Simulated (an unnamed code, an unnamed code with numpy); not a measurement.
# SrHfN2: doping and the phonons, part 3 of 3

Wanted: phonon shifts of SrHfN2 against carrier density. The cell was relaxed beforehand at this level; its volume lies 5.6 % under that of the starting entry.

unnamed code; DFT LDA, scalar-relativistic, plane waves, PAW.

So far. Step 2 (Tight relaxation): Little changed from the start: no atom moved by 0.005 Å and no cell edge by 0.1 %. The relaxed cell has a = 3.291, c = 17.447 Å (conventional setting).

## 14. Phonons, charge 0.24 e/cell

Input file input.yaml:

```yaml
crystal:
  lattice:
    - [1.6455115149, 0.9500363524, 5.815658315]
    - [-1.6455115149, 0.9500363524, 5.815658315]
    - [0.0, -1.9000731958, 5.8156582348]
  atoms:
    - { symbol: Sr, position: [1.0, 0.0, 0.0] }
    - { symbol: Hf, position: [0.5, 0.5, 0.5] }
    - { symbol: "N", position: [0.2331464989, 0.2331464989, 0.2331464989] }
    - { symbol: "N", position: [0.7668535011, 0.7668535011, 0.7668535011] }
total_charge: 0.24
kpoints:
  mp_grid: { grid: [12, 12, 12] }
hamiltonian:
  xc: lda
scf:
  occupations: { method: fermi_dirac, width: 0.1 }
  n_extra_bands: 10
output:
  eigenvalues: true
phonons:
  method: dfpt
```

The run is started by

```sh
$ dft run input.yaml --threads 4 --pin off --max-ram 8192MiB --backend cpu --events-out ev --progress --plain --runs-dir out
```

Numbers of over 12 decimals in the logs are rounded to 6 here.

The program printed:

```text
[...]
Crystal: 4 atoms, lattice volume = 54.550 Å³
Basis set: ecut = 420 eV, 1087 PW (Γ), exchange–correlation on 90×90×90 points (8 copies of the dense FFT grid, shifted against one another)
Bands: 33, of which v1, the nominal top of the filled ones, is band 23 counted from 1 (22 counted from 0)
Symmetry: 12 space group operations
k-points: 476 of 1728 (irreducible under 2 space group operations, time reversal used)
[...]
k-point 2: bands = [... 19 lower, 12.0961, 13.2406, 14.3114, 14.3652, 17.4938, 18.4909, 18.9502, 19.4501, ... 6 higher]
  k-point 475: bands = [... 19 lower, 12.0084, 12.9320, 14.3962, 14.3962, 18.0555, 18.3995, 18.3995, 18.6281, ... 6 higher]
[...]
ASR residual: 6.177e-5 → 0.000e0 eV/Å²; symmetrization residual: 5.004e-5 eV/Å²
  ASR residual per site (eV/Å²): 6.18e-5 5.45e-5 7.90e-6 7.90e-6
[...]
[key lines of the parts left out:]
SCF converged after 12 iterations
Free energy (F): -19678.686176 eV
Fermi energy:    14.445943 eV
```

Wall time 3.6 min (4 threads of Intel Xeon Platinum 8488C (Sapphire Rapids), shared host); peak memory 2.5 GiB.

## 15. Self-consistent run, charge 0.6 e/cell

input.yaml, as its differences from that of step 14:

```diff
@@ -10,3 +10,3 @@
     - { symbol: "N", position: [0.7668535011, 0.7668535011, 0.7668535011] }
-total_charge: 0.24
+total_charge: 0.6
 kpoints:
@@ -19,4 +19,5 @@
 output:
+  forces: true
+  stress: true
   eigenvalues: true
-phonons:
-  method: dfpt
+  populations: true
```

The program printed:

```text
[...]
Crystal: 4 atoms, lattice volume = 54.550 Å³
Basis set: ecut = 420 eV, 1087 PW (Γ), FFT grids on a1−a3, a2−a3, a3
Bands: 33, of which v1, the nominal top of the filled ones, is band 23 counted from 1 (22 counted from 0)
Symmetry: 12 space group operations
[...]
k-points: 189 of 1728
[...]
k-point 2: bands = [... 19 lower, 12.0102, 13.1651, 14.2029, 14.2495, 17.5755, 18.5861, 18.9681, 19.4851, ... 6 higher]
  k-point 188: bands = [... 19 lower, 11.9220, 12.8973, 14.2879, 14.2879, 18.1494, 18.4237, 18.4237, 18.6618, ... 6 higher]
--- Löwdin populations: 4 sites ---
  site symbol       q [e]
     0     Sr      8.2918
     1     Hf     24.9898
     2      N      5.8928
     3      N      5.8928
  spilling = 0.007331 (of n_electrons = 45.400000)
[key lines of the parts left out:]
SCF converged after 9 iterations
Free energy (F): -19683.829294 eV
Fermi energy:    14.146048 eV
P = ⅓ Tr σ = 13.6060 GPa (136.060 kbar)
```

Wall time 4.9 s (4 threads); peak memory 0.6 GiB; 18 s of CPU time.

## 16. Phonons, charge 0.6 e/cell

input.yaml, as its differences from that of step 15:

```diff
@@ -19,5 +19,4 @@
 output:
-  forces: true
-  stress: true
   eigenvalues: true
-  populations: true
+phonons:
+  method: dfpt
```

The program printed:

```text
[...]
Crystal: 4 atoms, lattice volume = 54.550 Å³
Basis set: ecut = 420 eV, 1087 PW (Γ), exchange–correlation on 90×90×90 points (8 copies of the dense FFT grid, shifted against one another)
Bands: 33, of which v1, the nominal top of the filled ones, is band 23 counted from 1 (22 counted from 0)
Symmetry: 12 space group operations
k-points: 476 of 1728 (irreducible under 2 space group operations, time reversal used)
[...]
k-point 2: bands = [... 19 lower, 12.0101, 13.1650, 14.2028, 14.2494, 17.5754, 18.5860, 18.9680, 19.4851, ... 6 higher]
  k-point 475: bands = [... 19 lower, 11.9219, 12.8972, 14.2878, 14.2878, 18.1494, 18.4236, 18.4236, 18.6618, ... 6 higher]
[...]
ASR residual: 7.104e-5 → 0.000e0 eV/Å²; symmetrization residual: 5.071e-5 eV/Å²
  ASR residual per site (eV/Å²): 7.10e-5 2.92e-5 2.66e-5 2.66e-5
[...]
[key lines of the parts left out:]
SCF converged after 13 iterations
Free energy (F): -19683.829295 eV
Fermi energy:    14.145957 eV
```

Elapsed: 4 min, on 4 threads; peak memory 2.5 GiB; 15 min of CPU time.

## 17. The series

This step: DFT LDA, scalar-relativistic, plane waves, PAW (unnamed code with numpy post-processing).

At the cell of the ground state; adiabatic phonons, no LO-TO term. Series, by row:

| cell charge x on a uniform background (positive: holes) (e/cell) | carriers (cm^-3) | pressure change (GPa) | gap between the band sets (eV) | Fermi level - valence top (eV) | largest force component (eV/Å) | highest Γ mode (cm⁻¹) | lowest optical Γ mode (cm⁻¹) | lowest mode off Γ (cm⁻¹) |
| --- | --- | --- | --- | --- | --- | --- | --- | --- |
| -0.6 | 1.10e22 | -14.24 | 0.088 | 1.716 | 0.2503 | 571.8 | 116.3 | - |
| -0.24 | 4.40e21 | -6.003 | 0.0888 | 1.104 | 0.1162 | 600.9 | 111 | - |
| -0.08 | 1.47e21 | -2.075 | 0.0872 | 0.6402 | 0.0416 | 611.3 | 106.9 | - |
| 0 | 0 | -0.027 | 0.0877 | - | 0.001 | 615.8 | 102.4 | - |
| 0.08 | 1.47e21 | 1.798 | 0.1414 | -0.2611 | 0.0652 | 613.7 | 107.4 | - |
| 0.24 | 4.40e21 | 5.417 | 0.2489 | -0.437 | 0.2079 | 608.8 | 113.3 | - |
| 0.6 | 1.10e22 | 13.61 | 0.4945 | -0.6015 | 0.5469 | 596.1 | 119.8 | - |

The frequency by cell charge x on a uniform background (positive: holes):

| cell charge x on a uniform background (positive: holes) (e/cell) | highest Γ mode (cm⁻¹) | lowest optical Γ mode (cm⁻¹) |
| --- | --- | --- |
| -0.600 | 572 | 116 |
| -0.240 | 601 | 111 |
| -0.080 | 611 | 107 |
| 0.000 | 616 | 102 |
| 0.080 | 614 | 107 |
| 0.240 | 609 | 113 |
| 0.600 | 596 | 120 |

## 18. Summary of results

- cell charge x on a uniform background (positive: holes) (e/cell), first and last: -0.6 and 0.6
- pressure change (GPa), first and last: -14.24 and 13.61
- gap between the band sets (eV), first and last: 0.088 and 0.4945
- Fermi level - valence top (eV), first and last: 1.716 and -0.6015
- largest force component (eV/Å), first and last: 0.2503 and 0.5469
- highest Γ mode (cm⁻¹), first and last: 571.8 and 596.1
- lowest optical Γ mode (cm⁻¹), first and last: 116.3 and 119.8

**Reading.** With electrons at 1.1e22 cm⁻³ the highest zone-centre frequency falls by 7.1 %. With holes at 1.1e22 cm⁻³ the highest zone-centre frequency falls by 3.2 %. The highest zone-centre frequency goes from 616 to 596 cm⁻¹ at the last point. Frequencies are ranked by size, not followed by pattern, so where modes cross a single mode can soften far more than these figures show. In the members of the series only the zone centre was solved for the phonons. The ions stay at the places of the neutral crystal. The added charge is neutralised by a uniform background, so no dopant atoms are present, and the pressure of such a cell depends on that convention. Spin–orbit coupling is left out, which can shift and split bands of the heavier elements.

[Launcher and loader lines and one remark on files are left out of these logs.]

[Logs are printed without paths, hosts, clocks, repeated set-up lines and the standing remarks that a program may print on its own settings, such as how far it seeks lower states.]

[Hosts, paths, dates, database ids (printed as entryN), source tags and the programs' standing remarks are cut or masked in the printed files.]
